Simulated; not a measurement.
## What goes wrong in a band-gap calculation: SrTiO3 (I4/mcm)

How do typical input mistakes show in the output? The test case is SrTiO3 (I4/mcm).

Program: an electronic-structure code. Level of theory: DFT, PBE, plane waves, PAW. Results are calculated unless marked as measured.

**1. The structure**

It takes space group I4/mcm (No. 140, tetragonal). The conventional cell has a = 5.511 Å, b = 5.511 Å, c = 7.796 Å, α = 90.00°, β = 90.00°, γ = 90.00°. Sr has 12 O at 2.73 to 2.78 Å nearest. Ti has 6 O at 1.95 Å nearest. O has 2 Ti at 1.95 Å and 4 Sr at 2.76 Å nearest. O has 2 Ti at 1.95 Å and 4 Sr at 2.73 to 2.78 Å nearest. Farther neighbours and most contacts between anions are not listed.

The cell and positions come from the Crystallography Open Database and are kept as given unless a step says otherwise. The default PAW set here is soft_2. Its files were made with PBE.

**2. The sound run: PBE bands**

The cheap functional maps the bands first; the places of the edges decide which points the dearer methods must see.

input.yaml reads:

```yaml
crystal:
  lattice:
    - [-2.7555, 2.7555, 3.898]
    - [2.7555, -2.7555, 3.898]
    - [2.7555, 2.7555, -3.898]
  atoms:
    - { symbol: Sr, position: [0.75, 0.25, 0.5] }
    - { symbol: Sr, position: [0.25, 0.75, 0.5] }
    - { symbol: Ti, position: [0.0, 0.0, 0.0] }
    - { symbol: Ti, position: [0.5, 0.5, 0.0] }
    - { symbol: O, position: [0.25, 0.25, 0.0] }
    - { symbol: O, position: [0.75, 0.75, 0.0] }
    - { symbol: O, position: [0.7451, 0.2451, 0.9902] }
    - { symbol: O, position: [0.2451, 0.2549, 0.5] }
    - { symbol: O, position: [0.2549, 0.7549, 0.0098] }
    - { symbol: O, position: [0.7549, 0.7451, 0.5] }
kpoints:
  mp_grid: { grid: [6, 6, 6] }
  band_path:
    path:
      - [[0.0, 0.0, 0.0], [0.0, 0.0, 0.5], [0.25, 0.25, 0.25], [0.0, 0.5, 0.0], [0.0, 0.0, 0.0], [0.5, 0.5, -0.5], [0.37492725, 0.62507275, -0.37492725]]
      - [[-0.37492725, 0.37492725, 0.37492725], [0.0, 0.0, 0.0]]
      - [[0.0, 0.0, 0.5], [-0.24985449, 0.24985449, 0.5]]
      - [[0.5, 0.5, -0.24985449], [0.5, 0.5, -0.5]]
    npoints: 10
hamiltonian:
  xc: pbe
scf:
  occupations: { method: fermi_dirac, width: 0.02 }
  n_extra_bands: 7
output:
  eigenvalues: true
  forces: true
  stress: true
  write_density: true
  write_potential: true
  elf: true
  volumetric_format: npy
```

The run is started by

```
$ dft run input.yaml --threads 3 --pin off --max-ram 92160MiB --backend cuda --events-out ev --progress --plain --runs-dir out --devices 1 --max-vram 13GiB
```

Numbers of over 12 decimals in the logs are rounded to 6 here.

Log:

```text
scf.n_extra_bands = 7 over 40 filled bands (N_el = 80.0): the run solves 47 bands
GPUs: using 1 of 1 available (devices: 1).
Engine: dft, x86_64-unknown-linux-gnu
Pseudopotentials: kind: paw
Pseudopotential: Sr, paw, valence charge 10, recommended cutoff 420 eV (normal), Sr.paw
Pseudopotential: Ti, paw, valence charge 12, recommended cutoff 420 eV (normal), Ti.paw
Pseudopotential: O, paw, valence charge 6, recommended cutoff 420 eV (normal), O.paw
Functional definition: PBE
  parameter kappa = 0.804
  parameter beta = 0.066725
  exchange = pbe_x(kappa = kappa, mu = beta*pi^2/3)
  correlation = pbe_c(beta = beta)
device memory: the entry about to start is reckoned to put 2.5 GiB on a device that reports 46.8 GiB free (of which the cap on the GPU budget leaves the run 13.0 GiB)
GPU FFT provider: cuFFT
GPU libraries: cuBLAS 13.8.2, cuFFT 12.4.0, cuSOLVER 12.3.4
Crystal: 10 atoms, lattice volume = 118.387 Å³
Basis set: ecut = 420 eV, 2277 PW (Γ), exchange–correlation on 80×80×80 points (8 copies of the dense FFT grid, shifted against one another)
Bands: 47, of which v1, the nominal top of the filled ones, is band 40 counted from 1 (39 counted from 0)
Symmetry: 16 space group operations
Space group: I4/mcm (ITA 140), of the structure as read, at distance tolerance 4.9e-5 Å
k-points: 30 of 216
Non-local potential: Sr, projectors of the file, l = 0: 3, l = 1: 2, l = 2: 2
Non-local potential: Ti, projectors of the file, l = 0: 3, l = 1: 2, l = 2: 3, l = 3: 1
Non-local potential: O, projectors of the file, l = 0: 2, l = 1: 2, l = 2: 1
PAW form: soft (Blöchl's): semilocal exchange-correlation on the pseudo side does not see the compensation charge
PAW one-centre angular grid: Sr, 110 points (default); XC on 64 Gauss nodes
PAW one-centre angular grid: Ti, 590 points (default); XC on 64 Gauss nodes
PAW one-centre angular grid: O, 110 points (default); XC on 64 Gauss nodes
Initial density: superposition of atomic densities (neutral atoms: chi_scale 0, normalization atom), corrected by the library's trained network
Initial wavefunctions: pseudopotential atomic-orbital guess
GPU buffer pool allocated for 64000 grid points (all kernels)
GPU transforms: local potential and band sums: pruned to the plane-wave sphere, on 40×40×40
Functional: x = pbe(κ = 0.804, μ = 0.219515), c = pbe(β = 0.066725)
SCF iter   1: F=—  HF=-15508.914121 eV  |F-HF|=—  |Δ(HF+E_count)|=         —  Δρ=1.96e-3  dr2=2.14e-3  ethr=1.77e-3  ⟨swp⟩=12.4  Hψ=7314  notcnv=0
preconditioner: auto → Resta (q_TF=auto, 2.556 Å⁻¹)  ε∞=6.4  [insulator: Δε(μ)=1.886 eV  Ē_g=11.378 eV  σ=0.020 eV  W_gap=1.00  n_scr=26 (ndim 8)  ℏωp=26.4 eV  f_vac=0.000  D(μ)=0.00/eV (n_scr^D=0)  ε∞_Penn≈6.4]
SCF iter   2: F=—  HF=-15508.916293 eV  |F-HF|=—  |Δ(HF+E_count)|=   2.17e-3  Δρ=9.43e-4  dr2=3.64e-4  ethr=2.68e-6  ⟨swp⟩=3.3  Hψ=3452  notcnv=0  defer=29
SCF iter   3: F=—  HF=-15508.916603 eV  |F-HF|=—  |Δ(HF+E_count)|=   3.10e-4  Δρ=1.22e-4  dr2=1.45e-5  ethr=4.55e-7  ⟨swp⟩=2.0  Hψ=1828  notcnv=0  defer=30
SCF iter   4: F=—  HF=-15508.916366 eV  |F-HF|=—  |Δ(HF+E_count)|=   2.37e-4  Δρ=2.82e-5  dr2=1.44e-6  ethr=1.82e-8  ⟨swp⟩=2.0  Hψ=1927  notcnv=0  defer=30
SCF iter   5: F=—  HF=-15508.916366 eV  |F-HF|=—  |Δ(HF+E_count)|=   5.97e-8  Δρ=1.80e-5  dr2=2.45e-7  ethr=1.80e-9  ⟨swp⟩=2.0  Hψ=2296  notcnv=0  defer=30
SCF iter   6: F=-15508.916366 eV  HF=-15508.916366 eV  |F-HF|=1.13e-10  |Δ(HF+E_count)|=   3.71e-8  Δρ=2.55e-6  dr2=6.29e-9  ethr=1.25e-10  ⟨swp⟩=14.1  Hψ=11649  notcnv=0
SCF 1 converged in 6 iterations: F = -15508.916366 eV  dr2 = 6.29e-9
[...]
device memory: the entry about to start is reckoned to put 2.7 GiB on a device that reports 45.1 GiB free (of which the cap on the GPU budget leaves the run 13.0 GiB)
NSCF: frozen V_eff on 94 k-points
SCF converged after 6 iterations
Free energy (F): -15508.916366 eV
Harris-Foulkes:  -15508.916366 eV  (|F-HF|=1.13e-10)
Internal energy: -15508.916366 eV  (E = F + TS)
E sigma→0 (E₀):  -15508.916366 eV
Fermi energy:    11.027328 eV
--- Per-component energies (eV) ---
  E_band       = -402.766623
  E_kinetic    = 2098.514331
  E_local      = -4752.502003  (includes V_loc(G=0)·N_el)
  E_nonlocal   = 696.187101
  E_hartree    = 1664.763900
  E_xc         = -993.729429
  E_vxc        = -1145.582889  (∫ρ·V_xc dr)
  E_paw        = -8427.701870  (= ΣΔE_a)
  E_vpaw       = -628.928850  (= ΣTr[D̂ρ^β])
  E_aug_tail   = 0.015243  (compensation charges beyond the density's cutoff)
  E_ewald      = -5794.463639
  E_smearing   = -0.000000  (= −TS)
  E_closure    = -0.000000  (closes the sum)
  Σ components = -15508.916366   (vs F -15508.916366, Δ=0.00e0)
--- Forces (eV/Å), atoms counted from 1 ---
  atom   1  Sr     0.00000000    -0.00000000     0.00000000
  atom   2  Sr    -0.00000000     0.00000000     0.00000000
  atom   3  Ti    -0.00000000     0.00000000     0.00000000
  atom   4  Ti    -0.00000000     0.00000000    -0.00000000
  atom   5  O      0.00000000    -0.00000000     0.00000000
  atom   6  O      0.00000000     0.00000000     0.00000000
  atom   7  O     -0.01131475    -0.01131475     0.00000000
  atom   8  O      0.01131475    -0.01131475     0.00000000
  atom   9  O      0.01131475     0.01131475    -0.00000000
  atom  10  O     -0.01131475     0.01131475     0.00000000
  max |Σ_I F_I| component: 3.47e-18 eV/Å
--- Stress (GPa, compression-positive) ---
        5.454992       0.000000       0.000000
        0.000000       5.454992      -0.000000
        0.000000       0.000000       5.443751
  P = ⅓ Tr σ = 5.4512 GPa (54.512 kbar)
--- Band table (eV; the first three rows and the last of 30) ---
  k-point 0: bands = [... 36 lower, 9.7345, 10.0668, 10.0728, 10.0728, 11.9762, 11.9762, 11.9770, 14.4395, ... 3 higher]
  k-point 1: bands = [... 36 lower, 9.5846, 9.7484, 9.7496, 10.0512, 12.0163, 12.5511, 12.5523, 14.3684, ... 3 higher]
  k-point 2: bands = [... 36 lower, 9.0161, 9.4180, 9.4180, 10.0084, 12.0996, 13.4873, 13.4881, 14.0510, ... 3 higher]
  k-point 29: bands = [... 36 lower, 8.5129, 9.3580, 9.3580, 9.9861, 12.1445, 13.8945, 13.8945, 13.9400, ... 3 higher]
```

Run time: 14 s. Hardware: 1 × NVIDIA H100 80GB HBM3 (shared by 6 runs) with 3 threads of AMD EPYC 7R13 (Zen 3), shared host; peak memory 0.98 GiB; 9.1 s of CPU time.

Numbers from this step:

```yaml
pressure: 5.451 GPa
filled_bands: 40
gap: 1.903 eV
valence_top_at: Γ
conduction_bottom_at: Γ
least_direct_gap: 1.903 eV
```

The gap is direct, at Γ. The pressure of 5 GPa says that this functional would expand the cell; it is kept.

**3. Faulty input 1**

input.yaml, the sections that differ from step 2:

```yaml
kpoints:
  mp_grid: { grid: [6, 6, 6] }
  band_path:
    path:
      - [0.0, 0.0, 0.0]
      - [0.0, 0.0, 0.5]
      - [0.25, 0.25, 0.25]
      - [0.0, 0.5, 0.0]
      - [0.5, 0.5, -0.5]
      - [0.37492725, 0.62507275, -0.37492725]
      - [-0.37492725, 0.37492725, 0.37492725]
      - [-0.24985449, 0.24985449, 0.5]
    npoints: 1
scf:
  occupations: { method: fermi_dirac, width: 0.02 }
  n_extra_bands: 7
  max_iter: 60
output:
  eigenvalues: true
  forces: true
  stress: true
basis:
  ecutwfc: 100
# crystal, hamiltonian: as in step 2
```

Log:

```text
Warning: basis.ecutwfc = 100 eV is below the records' recommended 420 eV, and the density's cutoff is lower with it unless basis.ecutrho_ratio is high enough to keep the records' density cutoff: compare with a run at a higher cutoff
[...]
GPUs: using 1 of 1 available (devices: 1).
[...]
GPU FFT provider: cuFFT
GPU libraries: cuBLAS 13.8.2, cuFFT 12.4.0, cuSOLVER 12.3.4
Crystal: 10 atoms, lattice volume = 118.387 Å³
Basis set: ecut = 100 eV, 283 PW (Γ), exchange–correlation on 36×36×36 points (8 copies of the dense FFT grid, shifted against one another)
Bands: 47, of which v1, the nominal top of the filled ones, is band 40 counted from 1 (39 counted from 0)
Symmetry: 16 space group operations
[...]
k-points: 30 of 216
[...]
GPU buffer pool allocated for 5832 grid points (all kernels)
[...]
SCF iter   1: F=—  HF=-15159.477826 eV  |F-HF|=—  |Δ(HF+E_count)|=         —  Δρ=5.70e-1  dr2=2.43e2  ethr=1.77e-3  ⟨swp⟩=9.7  Hψ=6510  notcnv=0
[...]
SCF iter   9: F=-15019.348467 eV  HF=-15019.348467 eV  |F-HF|=3.09e-9  |Δ(HF+E_count)|=   1.02e-7  Δρ=2.42e-6  dr2=6.28e-9  ethr=1.25e-10  ⟨swp⟩=10.6  Hψ=7313  notcnv=0
SCF 1 converged in 9 iterations: F = -15019.348467 eV  dr2 = 6.28e-9
[...]
NSCF: frozen V_eff on 8 k-points
SCF converged after 9 iterations
Free energy (F): -15019.348467 eV
[...]
Internal energy: -15019.348467 eV  (E = F + TS)
E sigma→0 (E₀):  -15019.348467 eV
Entropy (-TS):   -0.000000 eV (-0.000 meV/atom)
Fermi energy:    14.066269 eV
[...]
--- Forces (eV/Å), atoms counted from 1 ---
  atom   1  Sr     0.00000000     0.00000000     0.00000000
  atom   2  Sr    -0.00000000     0.00000000     0.00000000
  atom   3  Ti    -0.00000000    -0.00000000    -0.00000000
  atom   4  Ti    -0.00000000     0.00000000    -0.00000000
  atom   5  O      0.00000000    -0.00000000     0.00000000
  atom   6  O      0.00000000    -0.00000000     0.00000000
  atom   7  O      0.48457112     0.48457112     0.00000000
  atom   8  O     -0.48457112     0.48457112    -0.00000000
  atom   9  O     -0.48457112    -0.48457112     0.00000000
  atom  10  O      0.48457112    -0.48457112    -0.00000000
  max |Σ_I F_I| component: 1.67e-16 eV/Å
--- Stress (GPa, compression-positive) ---
       -8.381528       0.000000       0.000000
        0.000000      -8.381528       0.000000
        0.000000       0.000000      -8.981003
  P = ⅓ Tr σ = -8.5814 GPa (-85.814 kbar)
--- Band table (eV; the first three rows and the last of 30) ---
  k-point 0: bands = [... 36 lower, 12.9465, 13.8242, 13.8242, 13.8352, 14.3049, 14.3184, 14.3184, 14.5792, ... 3 higher]
  k-point 1: bands = [... 36 lower, 11.6854, 12.5754, 12.5792, 12.9743, 14.3400, 15.6983, 15.9670, 16.4253, ... 3 higher]
  k-point 2: bands = [... 36 lower, 11.0163, 11.5735, 12.4913, 12.5008, 15.9498, 16.4255, 17.6036, 17.8521, ... 3 higher]
  k-point 29: bands = [... 36 lower, 11.4682, 11.8506, 13.6757, 13.6757, 15.8220, 16.1393, 17.0330, 18.4481, ... 3 higher]
```

Wall time 15 s (1 × NVIDIA H100 80GB HBM3 (shared by 6 runs) with 3 threads); peak memory 0.94 GiB.

It printed:

- Fermi energy: 14.07 eV
- pressure: -8.581 GPa
- gap: 0.4697 eV
- least direct gap: 0.4697 eV

Question: What is the fault?

The run ended normally, though the input holds a fault or crude settings.

The fault: cutoff far too low. The basis can't hold the pseudo-orbitals, so levels and energy are far off. The gap by band count reads 0.47 eV against 1.90 eV.

**4. Faulty input 2**

input.yaml, the sections that differ from step 3:

```yaml
kpoints:
  mp_grid: { grid: [3, 3, 3] }
scf:
  occupations: { method: fermi_dirac, width: 0.02 }
  n_extra_bands: 7
# crystal, hamiltonian, output: as in step 3
# basis: removed
```

Log:

```text
[...]
GPUs: using 1 of 1 available (devices: 1).
[...]
GPU FFT provider: cuFFT
GPU libraries: cuBLAS 13.8.2, cuFFT 12.4.0, cuSOLVER 12.3.4
Crystal: 10 atoms, lattice volume = 118.387 Å³
Basis set: ecut = 420 eV, 2277 PW (Γ), exchange–correlation on 80×80×80 points (8 copies of the dense FFT grid, shifted against one another)
Bands: 47, of which v1, the nominal top of the filled ones, is band 40 counted from 1 (39 counted from 0)
Symmetry: 16 space group operations
[...]
k-points: 6 of 27
[...]
GPU buffer pool allocated for 64000 grid points (all kernels)
[...]
SCF iter   1: F=—  HF=-15508.888905 eV  |F-HF|=—  |Δ(HF+E_count)|=         —  Δρ=1.90e-3  dr2=1.33e-3  ethr=1.77e-3  ⟨swp⟩=10.8  Hψ=1322  notcnv=0
[...]
SCF iter   6: F=-15508.890804 eV  HF=-15508.890804 eV  |F-HF|=1.82e-9  |Δ(HF+E_count)|=   3.22e-9  Δρ=2.89e-6  dr2=6.15e-9  ethr=6.52e-11  ⟨swp⟩=7.7  Hψ=1250  notcnv=0
SCF 1 converged in 6 iterations: F = -15508.890804 eV  dr2 = 6.15e-9
[...]
SCF converged after 6 iterations
Free energy (F): -15508.890804 eV
[...]
Internal energy: -15508.890804 eV  (E = F + TS)
E sigma→0 (E₀):  -15508.890804 eV
Fermi energy:    11.023746 eV
[...]
--- Forces (eV/Å), atoms counted from 1 ---
  atom   1  Sr     0.00000000    -0.00000000     0.00000000
  atom   2  Sr     0.00000000     0.00000000     0.00000000
  atom   3  Ti    -0.00000000     0.00000000     0.00000000
  atom   4  Ti    -0.00000000    -0.00000000     0.00000000
  atom   5  O      0.00000000     0.00000000     0.00000000
  atom   6  O      0.00000000     0.00000000     0.00000000
  atom   7  O     -0.01260027    -0.01260027     0.00000000
  atom   8  O      0.01260027    -0.01260027    -0.00000000
  atom   9  O      0.01260027     0.01260027     0.00000000
  atom  10  O     -0.01260027     0.01260027     0.00000000
  max |Σ_I F_I| component: 3.47e-18 eV/Å
--- Stress (GPa, compression-positive) ---
        5.521408       0.000000       0.000000
        0.000000       5.521408       0.000000
       -0.000000       0.000000       5.509275
  P = ⅓ Tr σ = 5.5174 GPa (55.174 kbar)
--- Band table (eV; the first three rows and the last of 6) ---
  k-point 0: bands = [... 36 lower, 9.7406, 10.0739, 10.0799, 10.0799, 11.9676, 11.9676, 11.9683, 14.4292, ... 3 higher]
  k-point 1: bands = [... 36 lower, 9.0223, 9.4237, 9.4238, 10.0155, 12.0905, 13.4805, 13.4812, 14.0435, ... 3 higher]
  k-point 2: bands = [... 36 lower, 9.1826, 9.4613, 9.4646, 9.7573, 12.8173, 12.9065, 12.9074, 14.0345, ... 3 higher]
  k-point 5: bands = [... 36 lower, 8.8376, 8.9967, 9.0910, 9.6279, 12.9912, 13.4554, 13.5532, 13.9011, ... 3 higher]
```

Elapsed: 8.8 s, on 1 × NVIDIA H100 80GB HBM3 (shared by 6 runs) with 3 threads; peak memory 0.91 GiB; 8.5 s of CPU time.

It printed:

* Fermi energy: 11.02 eV
* pressure: 5.517 GPa
* gap: 1.888 eV
* least direct gap: 1.888 eV

What is the fault?

The run ended normally, though the input holds a fault or crude settings.

The fault: gap read off a coarse mesh, no band path. The gap is then the least over a few points, which may miss the edges; the density is rough too. The gap by band count reads 1.89 eV against 1.90 eV.

**5. Faulty input 3**

input.yaml: that of step 4 with these lines changed.

```diff
@@ -17,3 +17,3 @@
 kpoints:
-  mp_grid: { grid: [3, 3, 3] }
+  mp_grid: { grid: [1, 1, 1] }
 hamiltonian:
```

Log:

```text
[...]
GPUs: using 1 of 1 available (devices: 1).
[...]
GPU FFT provider: cuFFT
GPU libraries: cuBLAS 13.8.2, cuFFT 12.4.0, cuSOLVER 12.3.4
Crystal: 10 atoms, lattice volume = 118.387 Å³
Basis set: ecut = 420 eV, 2277 PW (Γ), exchange–correlation on 80×80×80 points (8 copies of the dense FFT grid, shifted against one another)
Bands: 47, of which v1, the nominal top of the filled ones, is band 40 counted from 1 (39 counted from 0)
Symmetry: 16 space group operations
[...]
k-points: 1
[...]
GPU buffer pool allocated for 64000 grid points (all kernels)
[...]
SCF iter   1: F=—  HF=-15497.612394 eV  |F-HF|=—  |Δ(HF+E_count)|=         —  Δρ=6.42e-2  dr2=4.91e0  ethr=1.77e-3  ⟨swp⟩=7.0  Hψ=201  notcnv=0
[...]
SCF iter   8: F=-15496.275897 eV  HF=-15496.275897 eV  |F-HF|=1.70e-8  |Δ(HF+E_count)|=   2.84e-7  Δρ=9.86e-6  dr2=7.99e-8  ethr=1.25e-10  ⟨swp⟩=12.0  Hψ=272  notcnv=0
SCF 1 converged in 8 iterations: F = -15496.275897 eV  dr2 = 7.99e-8
[...]
SCF converged after 8 iterations
Free energy (F): -15496.275897 eV
[...]
Internal energy: -15496.275894 eV  (E = F + TS)
E sigma→0 (E₀):  -15496.275896 eV
Entropy (-TS):   -0.000003 eV (-0.000 meV/atom)
Fermi energy:    11.456786 eV
[...]
--- Forces (eV/Å), atoms counted from 1 ---
  atom   1  Sr    -0.00000000    -0.00000000     0.00000000
  atom   2  Sr     0.00000000    -0.00000000     0.00000000
  atom   3  Ti     0.00000000     0.00000000     0.00000000
  atom   4  Ti     0.00000000    -0.00000000     0.00000000
  atom   5  O     -0.00000000     0.00000000     0.00000000
  atom   6  O     -0.00000000    -0.00000000     0.00000000
  atom   7  O     -0.50848058    -0.50848058     0.00000000
  atom   8  O      0.50848058    -0.50848058    -0.00000000
  atom   9  O      0.50848058     0.50848058     0.00000000
  atom  10  O     -0.50848058     0.50848058    -0.00000000
  max |Σ_I F_I| component: 1.11e-16 eV/Å
--- Stress (GPa, compression-positive) ---
       29.224682      -0.000000       0.000000
       -0.000000      29.224682       0.000000
        0.000000       0.000000      29.036167
  P = ⅓ Tr σ = 29.1618 GPa (291.618 kbar)
--- Band table (eV) ---
  k-point 0: bands = [... 36 lower, 10.7842, 11.1751, 11.1751, 11.1780, 11.7345, 11.7391, 11.7391, 14.1830, ... 3 higher]
```

Elapsed: 7.3 s, on 1 × NVIDIA H100 80GB HBM3 (shared by 6 runs) with 3 threads; peak memory 0.85 GiB; 3.4 s of CPU time.

It printed:

| Item | Value |
| --- | --- |
| Fermi energy | 11.46 eV |
| pressure | 29.16 GPa |
| gap | 0.5565 eV |
| least direct gap | 0.5565 eV |

Q: What is the fault?

The run ended normally, though the input holds a fault or crude settings.

The fault: gap read at the zone centre alone. One k point gives a poor density, and only the levels at Γ. The gap by band count reads 0.56 eV against 1.90 eV.

[end of part 1 of 2]

[Paths, hosts, dates, memory and timing lines, banners, echoed tables and standing remarks are left out of the program output.]

[Logs are printed without paths, hosts, clocks, repeated set-up lines and the standing remarks that a program may print on its own settings, such as how far it seeks lower states.]

[Runs of the session that timed out or met a known fault of the program may be left out.]

[Cells called generated may have been cut or substituted from an entry of the Crystallography Open Database or the Materials Project.]

[Hosts, paths, dates, database ids (printed as entryN), source tags and the programs' standing remarks are cut or masked in the printed files.]
